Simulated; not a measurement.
# From LDA to G0W0: Ga2Se3 (Cc), part 2 of 2

Wanted: the gap of Ga2Se3 (Cc) with a many-body correction, and the time that it takes.

LDA, then G0W0 on it, plane waves, PAW. Known limits of the many-body steps: finite bands, screening cutoff and k mesh; no spin-orbit coupling in G0W0; d shells not analysed.

So far. Step 2 (Bands along the symmetry lines): Over mesh and path the gap is 0.990 eV, direct, at k = Γ.

In doubt: masses and optical values from hybrid runs of this build are listed as unsure (in some of the runs), which bears on the screening that GW takes from such a start.

## 3. G0W0 on the 4×4×2 mesh

G0W0 replaces the xc potential by a self-energy built once from the orbitals of the start. Levels are corrected in the window of bands that the input names, at points of the mesh.

This step: G0W0 on LDA, plane waves, PAW; PAW set soft_1.

File input.yaml:

```yaml
crystal:
  lattice:
    - [3.33, -5.825, 0.0]
    - [3.33, 5.825, 0.0]
    - [-2.0713146338, 0.0, 6.3297121331]
  atoms:
    - { symbol: Ga, position: [0.2131, 0.7267, 0.9967] }
    - { symbol: Ga, position: [0.7267, 0.2131, 0.4967] }
    - { symbol: Ga, position: [0.5798, 0.4202, 0.0] }
    - { symbol: Ga, position: [0.4202, 0.5798, 0.5] }
    - { symbol: Se, position: [0.6161, 0.1017, 0.1073] }
    - { symbol: Se, position: [0.1017, 0.6161, 0.6073] }
    - { symbol: Se, position: [0.2504, 0.414, 0.1116] }
    - { symbol: Se, position: [0.414, 0.2504, 0.6116] }
    - { symbol: Se, position: [0.9481, 0.7895, 0.1368] }
    - { symbol: Se, position: [0.7895, 0.9481, 0.6368] }
kpoints:
  mp_grid: { grid: [4, 4, 2] }
hamiltonian:
  xc: lda
  pseudopotentials: { kind: paw, paw: { folder: soft_1 }, xc_functional: pbe }
scf:
  occupations: { method: fixed }
gw:
  n_empty_bands: 1024
  ecut_chi: 150.0
  qp_bands: [v3, c3]
  qp_kpoints: band_edges
  screening: { model: contour_deformation }
```

Command:

```console
> dft run input.yaml --threads 3 --pin off --max-ram 92160MiB --backend cuda --events-out ev --progress --plain --runs-dir out --devices 1 --max-vram 13GiB
```

Numbers of over 12 decimals in the logs are rounded to 6 here.

The log of the run:

```text
GPUs: using 1 of 1 available (devices: 1).
[...]
GPU FFT provider: cuFFT
GPU libraries: cuBLAS 13.8.2, cuFFT 12.4.0, cuSOLVER 12.3.4
Crystal: 10 atoms, lattice volume = 245.558 Å³
Basis set: ecut = 420 eV, 4803 PW (Γ)
Bands: 89, of which v1, the nominal top of the filled ones, is band 74 counted from 1 (73 counted from 0)
Symmetry: 2 space group operations
[...]
k-points: 14 of 32 (time reversal used)
[...]
GPU buffer pool allocated for 91125 grid points (all kernels)
[...]
SCF iter   1: F=—  HF=-47135.262530 eV  |F-HF|=—  |Δ(HF+E_count)|=         —  Δρ=5.36e-2  dr2=6.36e0  ethr=3.10e-3  ⟨swp⟩=4.7  Hψ=3829  notcnv=0  defer=179
[...]
SCF iter  10: F=-47132.901070 eV  HF=-47132.901070 eV  |F-HF|=9.31e-10  |Δ(HF+E_count)|=   4.85e-8  Δρ=2.41e-6  dr2=1.30e-8  ethr=6.76e-11  ⟨swp⟩=9.9  Hψ=5780  notcnv=0
SCF 1 converged in 10 iterations: F = -47132.901070 eV  dr2 = 1.30e-8
[...]
NSCF: frozen V_eff on 14 k-points
the band table was solved once the SCF had ended and its energy, with any forces and stress, was formed, with the checks that follow a solve (4521 applications of the Hamiltonian). They found nothing against the state; the energy, forces and stress were not computed again (output.eigenvalues in the input reference)
[...]
G₀W₀ screening: q 1/14
[... further progress lines ...]
[...]
SCF converged after 10 iterations
Free energy (F): -47132.901070 eV
[...]
Internal energy: -47132.901070 eV  (E = F + TS)
E sigma→0 (E₀):  -47132.901070 eV
Fermi energy:    6.512024 eV
[...]
--- Band table (eV; the first three rows and the last of 14) ---
  k-point 0: bands = [... 70 lower, 5.5230, 5.9984, 6.3196, 6.5120, 7.4958, 8.1128, 8.9081, 9.3707, ... 11 higher]
  k-point 1: bands = [... 70 lower, 5.5658, 5.5658, 6.0955, 6.0955, 8.5302, 8.5302, 9.1760, 9.1760, ... 11 higher]
  k-point 2: bands = [... 70 lower, 4.9626, 5.2729, 5.9517, 6.4119, 8.4842, 9.0041, 9.4188, 9.5756, ... 11 higher]
  k-point 13: bands = [... 70 lower, 4.7540, 4.7540, 5.6531, 5.6531, 9.0525, 9.0525, 9.2355, 9.2355, ... 11 higher]
--- G₀W₀: contour deformation, 7 samples at zero and on the imaginary axis and 1 off it, 32 q-points, 1024 empty bands' worth ---
  eigenvalues of the whole cell's RPA ε∞ on this k-mesh (on a slab, of 1 + 4πα/V) = 8.6889, 9.2128, 11.6629; static W/v taken at q = 0 is 0.094095
  gw.qp_kpoints: band_edges: 10 of 14 stored k-points solved, in 1 pass; an edge of the gap read off the rows below is read off those points alone
    valence top: of the k-points left out ik 7 came nearest to being solved in a further pass, in band 74 (counted from 1, as in the quasiparticle table): it holds the edge there only if its correction is more favourable than any solved in that band by at least 0.542 eV; those differ by 0.016 eV
    conduction bottom: of the k-points left out ik 7 came nearest to being solved in a further pass, in band 75 (counted from 1, as in the quasiparticle table): it holds the edge there only if its correction is more favourable than any solved in that band by at least 0.577 eV; those differ by 0.089 eV
    ik  band        ε_KS         Σx   Σc(E_QP)       V_xc       Z   E_QP_lin       E_QP  E_QP is
     0    72      5.9984   -18.3050     1.4459   -16.3607  0.7478     5.4912     5.4999  root
     0    73      6.3196   -17.9531     1.5320   -15.9094  0.7418     5.7980     5.8078  root
     0    74      6.5120   -18.0050     1.7335   -15.7317  0.7374     5.9605     5.9722  root
     0    75      7.4958   -10.7497    -3.5926   -14.8645  0.7719     8.0265     8.0180  root
     0    76      8.1128    -9.9669    -3.7501   -14.2263  0.7704     8.6307     8.6223  root
     0    77      8.9081    -8.4803    -4.1117   -13.0440  0.7677     9.3672     9.3600  root
     1    72      5.5658   -17.9903     1.6432   -15.8295  0.7433     5.0379     5.0481  root
     1    73      6.0955   -17.6461     1.7697   -15.3375  0.7348     5.5442     5.5565  root
     1    74      6.0955   -17.6461     1.7697   -15.3375  0.7348     5.5442     5.5565  root
     1    75      8.5302   -10.3146    -3.9159   -14.7750  0.7660     9.0850     9.0746  root
     1    76      8.5302   -10.3146    -3.9159   -14.7750  0.7660     9.0850     9.0746  root
     1    77      9.1760    -9.1262    -4.2014   -13.8005  0.7612     9.6571     9.6487  root
     2    72      5.2729   -17.6273     1.8453   -15.2466  0.7345     4.7254     4.7375  root
     2    73      5.9517   -17.5151     1.6593   -15.3410  0.7366     5.4259     5.4369  root
     2    74      6.4119   -17.7888     1.7677   -15.4810  0.7356     5.8598     5.8718  root
     2    75      8.4842   -11.4350    -3.7931   -15.7294  0.7602     8.9941     8.9855  root
     2    76      9.0041   -10.6843    -4.0068   -15.2138  0.7586     9.5368     9.5268  root
     2    77      9.4188   -10.0604    -4.3219   -14.9173  0.7532     9.9656     9.9538  root
     3    72      5.4656   -17.7472     1.6977   -15.5302  0.7392     4.9357     4.9463  root
     3    73      5.8387   -17.3784     1.8671   -14.9743  0.7296     5.2885     5.3017  root
     3    74      6.0046   -17.3446     1.8900   -14.9043  0.7299     5.4405     5.4544  root
     3    75      8.6999    -9.3506    -3.9749   -13.7848  0.7660     9.1664     9.1592  root
     3    76      8.8222   -10.3907    -4.0145   -14.9073  0.7597     9.3333     9.3243  root
     3    77      9.1114   -10.8060    -4.0848   -15.4180  0.7554     9.6491     9.6385  root
     4    72      5.0472   -17.5817     1.8215   -15.2462  0.7335     4.5221     4.5332  root
     4    73      5.5756   -17.1871     1.9150   -14.7466  0.7252     5.0365     5.0500  root
     4    74      6.3191   -17.5317     1.8461   -15.1386  0.7325     5.7592     5.7721  root
     4    75      8.8407    -9.9661    -4.0071   -14.4642  0.7624     9.3403     9.3316  root
     4    76      8.9937   -10.4004    -4.1068   -15.0375  0.7585     9.5346     9.5240  root
     4    77      9.0978    -9.5980    -4.0950   -14.1913  0.7622     9.6051     9.5961  root
     5    72      5.2910   -17.6904     1.7694   -15.3942  0.7370     4.7529     4.7642  root
     5    73      5.6974   -17.0025     1.9534   -14.5121  0.7236     5.1463     5.1603  root
     5    74      5.9987   -17.3751     1.9089   -14.9147  0.7293     5.4330     5.4471  root
     5    75      7.9524   -10.1176    -3.7192   -14.3235  0.7696     8.4465     8.4390  root
     5    76      8.3457    -9.6271    -3.8172   -13.9136  0.7682     8.8222     8.8150  root
     5    77      8.6509    -7.0040    -3.8535   -11.1671  0.7798     8.9633     8.9605  root
     6    72      4.9921   -17.4614     1.9240   -15.0031  0.7304     4.4451     4.4577  root
     6    73      5.9707   -17.6056     1.7157   -15.3649  0.7355     5.4343     5.4458  root
     6    74      6.2999   -17.6212     1.8902   -15.1766  0.7317     5.7320     5.7454  root
     6    75      8.4504   -10.3774    -3.9596   -14.8685  0.7643     8.9917     8.9818  root
[...]
10    72      5.7180   -17.6407     1.7140   -15.4062  0.7364     5.1862     5.1975  root
    10    73      5.8193   -17.6875     1.6904   -15.4797  0.7376     5.2909     5.3019  root
    10    74      6.3692   -17.7441     1.7659   -15.4364  0.7353     5.8152     5.8274  root
    10    75      8.2223   -10.6163    -3.7122   -14.7836  0.7648     8.6839     8.6774  root
    10    76      8.6137    -9.6806    -3.8685   -14.0086  0.7656     9.0803     9.0732  root
    10    77      8.8911   -10.2342    -4.1043   -14.8777  0.7602     9.4412     9.4303  root
    12    72      5.3214   -17.8033     1.6618   -15.6406  0.7397     4.8108     4.8205  root
    12    73      5.8349   -17.6073     1.7889   -15.2903  0.7330     5.2946     5.3068  root
    12    74      6.3456   -17.7341     1.8068   -15.3783  0.7343     5.7839     5.7965  root
    12    75      8.0599   -10.3196    -3.8240   -14.6675  0.7683     8.5929     8.5837  root
    12    76      8.3221    -8.9555    -3.8813   -13.2724  0.7700     8.7638     8.7577  root
    12    77      8.6438    -7.3570    -3.8238   -11.5217  0.7791     8.9881     8.9847  root
```

Wall time 2.2 min (1 × NVIDIA H100 80GB HBM3 (shared by 6 runs) with 3 threads of AMD EPYC 7R13 (Zen 3), shared host); peak memory 4.9 GiB.

This step gave:

```yaml
bands_summed: 1098
rpa_eps_infinity_on_this_mesh_eigenvalues: 8.689, 9.213, 11.66
plane_waves_in_the_screening_matrix: 1033
q_points_in_the_mesh: 32
g0w0_gap_over_the_corrected_points: 2.046 eV
k_of_the_valence_top: 0, 0, 0
k_of_the_conduction_bottom: 0, 0, 0
starting_gap_on_the_mesh: 0.9838 eV
z_at_the_valence_top: 0.7374
z_at_the_conduction_bottom: 0.7719
least_direct_g0w0_gap_over_the_corrected_points: 2.046 eV
```

Over 10 of 14 irreducible mesh points the G0W0 gap is 2.046 eV, direct, at k = Γ. The LDA gap of this run on the mesh is 0.984 eV. The two states that bound the G0W0 gap lie that far apart at the start, so the correction of the gap is 2.046 − 0.984 = +1.062 eV. The start of this run differs from the step before in mesh (4×4×4 and 4×4×2).

Labels follow the order of the start: v1 is the top filled band, c1 the lowest empty one; levels that stay degenerate share a row, the window can cut a multiplet, doubted levels are not marked in this list, bands outside the window were not corrected, and the list may be a part of the corrected levels. The levels before and after the correction (eV, zero at the valence-band top of each column):

```csv
,conduction bottom,valence top
Kohn-Sham,0.98,0.00
G0W0,2.05,0.00
```

```csv
,level,occupation,energy (eV)
Kohn-Sham,Γ v3,2,-0.514
Kohn-Sham,Γ v2,2,-0.192
Kohn-Sham,Γ v1,2,0.000
Kohn-Sham,Γ c1,0,0.984
Kohn-Sham,Γ c2,0,1.601
Kohn-Sham,Γ c3,0,2.396
G0W0,Γ v3,2,-0.472
G0W0,Γ v2,2,-0.164
G0W0,Γ v1,2,0.000
G0W0,Γ c1,0,2.046
G0W0,Γ c2,0,2.650
G0W0,Γ c3,0,3.388
```

The parts of the quasiparticle energy for the two states that bound the G0W0 gap, in eV on the run's own scale (QP = start + Σx + Σc − Vxc, with Σc at the quasiparticle energy):

```csv
edge,k,band,start,Σx,Σc,Vxc,Z,QP
valence top,Γ,74,6.512,−18.005,1.734,−15.732,0.737,5.972
conduction bottom,Γ,75,7.496,−10.750,−3.593,−14.864,0.772,8.018
```

## 4. Spin-orbit coupling in LDA

This run has two-component orbitals with spin-orbit coupling.

This step: DFT, LDA with spin-orbit coupling, plane waves, PAW; PAW set soft_1.

Changes to input.yaml since step 3:

```diff
@@ -17,13 +17,22 @@
 kpoints:
-  mp_grid: { grid: [4, 4, 2] }
+  mp_grid: { grid: [4, 4, 4] }
+  band_path:
+    path:
+      - [0.0, 0.0, 0.0]
+      - [-0.5, 0.5, 0.0]
+      - [-0.5, 0.5, 0.5]
+      - [0.0, 0.0, 0.5]
+      - [-0.5, 0.0, 0.5]
+      - [-0.5, 0.0, 0.0]
+    npoints: 1
 hamiltonian:
   xc: lda
-  pseudopotentials: { kind: paw, paw: { folder: soft_1 }, xc_functional: pbe }
+  pseudopotentials: { kind: paw_fr, paw: { folder: soft_1 }, xc_functional: pbe }
 scf:
-  occupations: { method: fixed }
-gw:
-  n_empty_bands: 1024
-  ecut_chi: 150.0
-  qp_bands: [v3, c3]
-  qp_kpoints: band_edges
-  screening: { model: contour_deformation }
+  occupations: { method: fermi_dirac, width: 0.02 }
+  n_extra_bands: 14
+magnetization:
+  noncollinear: true
+  spin_orbit: true
+output:
+  eigenvalues: true
```

The log of the run:

```text
[...]
GPUs: using 1 of 1 available (devices: 1).
[...]
non-collinear run that drives no moment, with spin-orbit: no starting moment large enough to seed its density (crystal.atoms[].spin), no starting occupations that ask for one, no magnetisation constraint and no magnetic field, so the semilocal B_xc is pinned to zero
[...]
GPU FFT provider: cuFFT
GPU libraries: cuBLAS 13.8.2, cuFFT 12.4.0, cuSOLVER 12.3.4
Crystal: 10 atoms, lattice volume = 245.558 Å³
Basis set: ecut = 420 eV, 4803 PW (Γ)
Bands: 162, of which v1, the nominal top of the filled ones, is band 148 counted from 1 (147 counted from 0)
Symmetry: 2 space group operations + 2 with time reversal
[...]
k-points: 24 of 64 (time reversal used)
Projection manifold: j_resolved (fully-relativistic pseudo-atomic orbitals)
[...]
GPU buffer pool allocated for 91125 grid points (all kernels)
[...]
SCF iter   1: F=—  HF=-47136.508221 eV  |F-HF|=—  |Δ(HF+E_count)|=         —  Δρ=5.34e-2  dr2=6.34e0  dr2_m=0.00e0 (ungated)  ethr=3.10e-3  |M|=0.00e0 ∫|m|=0.00e0 μB  |m|>n=0.0e0 m-floor=0.0e0 τ_xc=0.0e0  β_m=0.30  ⟨swp⟩=6.3  Hψ=18326  notcnv=0
[...]
spin=Noncollinear: Resta preconditioning applied to the charge; magnetization (m_x, m_y, m_z) channels mix plain (no charge-response kernel on spin).
SCF iter   2: F=—  HF=-47135.194073 eV  |F-HF|=—  |Δ(HF+E_count)|=    1.31e0  Δρ=3.47e-2  dr2=2.51e0  dr2_m=0.00e0 (ungated)  ethr=3.10e-3  |M|=0.00e0 ∫|m|=0.00e0 μB  |m|>n=0.0e0 m-floor=0.0e0 τ_xc=0.0e0  β_m=0.55  ⟨swp⟩=2.0  Hψ=4930  notcnv=0  defer=158
[...]
SCF iter  10: F=-47134.140872 eV  HF=-47134.140872 eV  |F-HF|=4.84e-9  |Δ(HF+E_count)|=   1.33e-7  Δρ=2.61e-6  dr2=1.79e-8  dr2_m=0.00e0 (ungated)  ethr=6.76e-11  |M|=0.00e0 ∫|m|=0.00e0 μB  |m|>n=0.0e0 m-floor=0.0e0 τ_xc=0.0e0  ⟨swp⟩=4.0  Hψ=12140  notcnv=0
SCF 1 converged in 10 iterations: F = -47134.140872 eV  dr2 = 1.79e-8
[...]
SCF converged after 10 iterations
Magnetization: |M| = 0.0000 μB,  M = (+0.0000, +0.0000, +0.0000) μB
Absolute magnetization: 0.0000 μB (∫|m|)
  site 0: m = (+0.0000, +0.0000, +0.0000) μB, |m| = 0.0000 μB  (R = 0.96 Å)
  site 1: m = (+0.0000, +0.0000, +0.0000) μB, |m| = 0.0000 μB  (R = 0.96 Å)
  site 2: m = (+0.0000, +0.0000, +0.0000) μB, |m| = 0.0000 μB  (R = 0.96 Å)
  site 3: m = (+0.0000, +0.0000, +0.0000) μB, |m| = 0.0000 μB  (R = 0.96 Å)
  site 4: m = (+0.0000, +0.0000, +0.0000) μB, |m| = 0.0000 μB  (R = 1.02 Å)
  site 5: m = (+0.0000, +0.0000, +0.0000) μB, |m| = 0.0000 μB  (R = 1.02 Å)
  site 6: m = (+0.0000, +0.0000, +0.0000) μB, |m| = 0.0000 μB  (R = 1.00 Å)
  site 7: m = (+0.0000, +0.0000, +0.0000) μB, |m| = 0.0000 μB  (R = 1.00 Å)
  site 8: m = (+0.0000, +0.0000, +0.0000) μB, |m| = 0.0000 μB  (R = 0.96 Å)
  site 9: m = (+0.0000, +0.0000, +0.0000) μB, |m| = 0.0000 μB  (R = 0.96 Å)
Free energy (F): -47134.140872 eV
[...]
Internal energy: -47134.140872 eV  (E = F + TS)
E sigma→0 (E₀):  -47134.140872 eV
Fermi energy:    7.028947 eV
[...]
--- Band table (eV; the first three rows and the last of 24) ---
  k-point 0: bands = [... 144 lower, 6.3448, 6.3448, 6.5621, 6.5621, 7.4956, 7.4956, 8.1122, 8.1122, ... 10 higher]
  k-point 1: bands = [... 144 lower, 6.0658, 6.1046, 6.2796, 6.2881, 8.2698, 8.2835, 8.3317, 8.3410, ... 10 higher]
  k-point 2: bands = [... 144 lower, 6.1044, 6.1044, 6.1211, 6.1211, 8.5236, 8.5236, 8.5319, 8.5319, ... 10 higher]
  k-point 23: bands = [... 144 lower, 5.6351, 5.6351, 5.6664, 5.6664, 9.0154, 9.0154, 9.0682, 9.0682, ... 10 higher]
```

Run time: 12 s. Hardware: 1 × NVIDIA H100 80GB HBM3 (shared by 6 runs) with 3 threads; peak memory 1.2 GiB; 23 s of CPU time.

This step gave:

```
gap                  : 0.9335 eV
valence top at       : Γ
conduction bottom at : Γ
least direct gap     : 0.9335 eV
```

Over mesh and listed points the gap is 0.934 eV, direct, at k = Γ. LDA+SOC against LDA: 0.934 − 0.990 = −0.056 eV, with the same mesh, set of files (read in its fully relativistic form for the spin-orbit run) and cutoff, and both edges at the same k points. The spin-orbit run sees mesh and listed points alone, so its gap is an upper bound: the coupling can move an edge off these points, the more so as this crystal has no centre of inversion, and the change over the zone, its sign included where it is small, is not known.

## 5. The runs together

Each gap is the least one over the points named; times are wall times on shared hosts, not benchmarks. A G0W0 time includes the run's own self-consistent start. Runs with listed points see these and the mesh alone, so an edge that moves elsewhere is missed. Rows marked * are further runs, not shown as steps, whose inputs differ from the G0W0 step on the same start in the columns given; solver thresholds can differ too.

```csv
level,mesh,"files, cutoff","bands summed, screening",points,gap (eV),valence top,conduction bottom,least direct gap (eV),time
LDA,4×4×4,"soft_1 PAW, 420 eV",-,mesh and path,0.990,Γ,Γ,0.990,8.1 s
LDA+SOC,4×4×4,"soft_1 PAW, 420 eV",-,mesh and listed points,0.934,Γ,Γ,0.934,12 s
G0W0@LDA*,4×4×2,"soft_1 PAW, 420 eV","242, 45 eV",10 of 14 irreducible mesh points,2.046,Γ,Γ,2.046,21 s
G0W0@LDA*,4×4×2,"soft_1 PAW, 420 eV","550, 90 eV",10 of 14 irreducible mesh points,2.045,Γ,Γ,2.045,63 s
G0W0@LDA,4×4×2,"soft_1 PAW, 420 eV","1098, 150 eV",10 of 14 irreducible mesh points,2.046,Γ,Γ,2.046,2.2 min
G0W0@LDA*,2×2×2,"soft_1 PAW, 420 eV","550, 90 eV",all 6 irreducible mesh points,1.937,Γ,Γ,1.937,22 s
G0W0@LDA*,4×4×2,"soft_1 PAW, 420 eV","550, 90 eV, plasmon pole",10 of 14 irreducible mesh points,2.114,Γ,Γ,2.114,59 s
```

## 6. Outcome

| Property | Result |
| --- | --- |
| LDA gap over mesh and path | 0.990 eV, direct, at k = Γ |
| G0W0@LDA gap over 10 of 14 irreducible mesh points | 2.046 eV, direct, at k = Γ |
| LDA+SOC gap over mesh and listed points | 0.934 eV |
| GW settings | 4×4×2 mesh, 1024 empty bands, screening to 150 eV, PAW set soft_1 files |
| known limits | finite bands, screening cutoff and k mesh; no spin-orbit coupling in G0W0; d shells not analysed |

What this shows: Over 10 of 14 irreducible mesh points the G0W0 gap is 2.046 eV, direct, at k = Γ. The LDA gap of this run on the mesh is 0.984 eV. The two states that bound the G0W0 gap lie that far apart at the start, so the correction of the gap is 2.046 − 0.984 = +1.062 eV. The valence state moves by 5.972 − 6.512 = −0.540 eV and the conduction state by 8.018 − 7.496 = +0.522 eV, on the run's own scale; with 242 bands the edge states move by +0.030 and +1.093 eV, so the split between the edges depends on the bands and cutoff. Both edges that LDA shows over mesh and path lie at k points where levels were corrected. Levels at other points were not corrected, so a lower G0W0 gap elsewhere in the zone is not ruled out. From 242 bands and 45 eV to 1098 bands and 150 eV the gap moves by 2.046 − 2.046 = +0.000 eV (rung by rung 2.046, 2.045, 2.046 eV); bands and screening cutoff rise together, so their parts are not told apart. The three highest rungs (2.046, 2.045, 2.046 eV) lie within 0.01 eV and show no trend, so no line is drawn. With the 2×2×2 mesh in place of the 4×4×2 mesh and all else as in the G0W0@LDA row with 550 bands, the gap differs by 1.937 − 2.045 = −0.108 eV, and that of the start by 0.978 − 0.984 = −0.006 eV. With the plasmon pole model in place of the contour deformation model and all else as in the G0W0@LDA row with 550 bands, the gap differs by 2.114 − 2.045 = +0.069 eV. G0W0 on other starts in this series, not shown as steps and not all at these settings: 2.654 eV on HSE06 (4×4×2, soft_1 PAW, 550 bands, 90 eV) and 2.849 eV on PBE0 (4×4×2, soft_1 PAW, 550 bands, 90 eV). LDA+SOC against LDA: 0.934 − 0.990 = −0.056 eV, with the same mesh, set of files (read in its fully relativistic form for the spin-orbit run) and cutoff, and both edges at the same k points. The spin-orbit run sees mesh and listed points alone, so its gap is an upper bound: the coupling can move an edge off these points, the more so as this crystal has no centre of inversion, and the change over the zone, its sign included where it is small, is not known. What spin-orbit coupling does to the G0W0 levels was not computed, so no sum with the G0W0 gap is formed. The G0W0 runs are scalar-relativistic. One-shot GW is known to converge slowly in bands for compounds with shallow d shells. The cell holds Ga; the filling of the d shell and its place against the gap were not analysed here. G0W0@LDA runs of this series with other atomic data on the same mesh, not shown as steps, give 2.048 eV (hard PAW, 1020 eV, 566 bands, screening to 90 eV; the table's row with the same empty bands and screening cutoff has 2.045 eV); where bands and cutoffs differ too, the part of the files is not isolated.

[Paths, hosts, dates, memory and timing lines, banners, echoed tables and standing remarks are left out of the program output.]

[Logs are printed without paths, hosts, clocks, repeated set-up lines and the standing remarks that a program may print on its own settings, such as how far it seeks lower states.]

[Runs of the session that timed out or met a known fault of the program may be left out.]

[Cells called generated may have been cut or substituted from an entry of the Crystallography Open Database or the Materials Project.]

[Hosts, paths, dates, database ids (printed as entryN), source tags and the programs' standing remarks are cut or masked in the printed files.]

[Where an RPA ε∞ is given, it is that of the G0W0 mesh and is not shown converged in it. Names of k-points follow the symmetry that the program found, which can be lower than the space group named. Band edges on a path are those of the sampled points; other points can move an edge, and change direct to indirect where valleys lie close.]

[Hybrid gaps are those of their k-mesh and are not shown converged in it.]
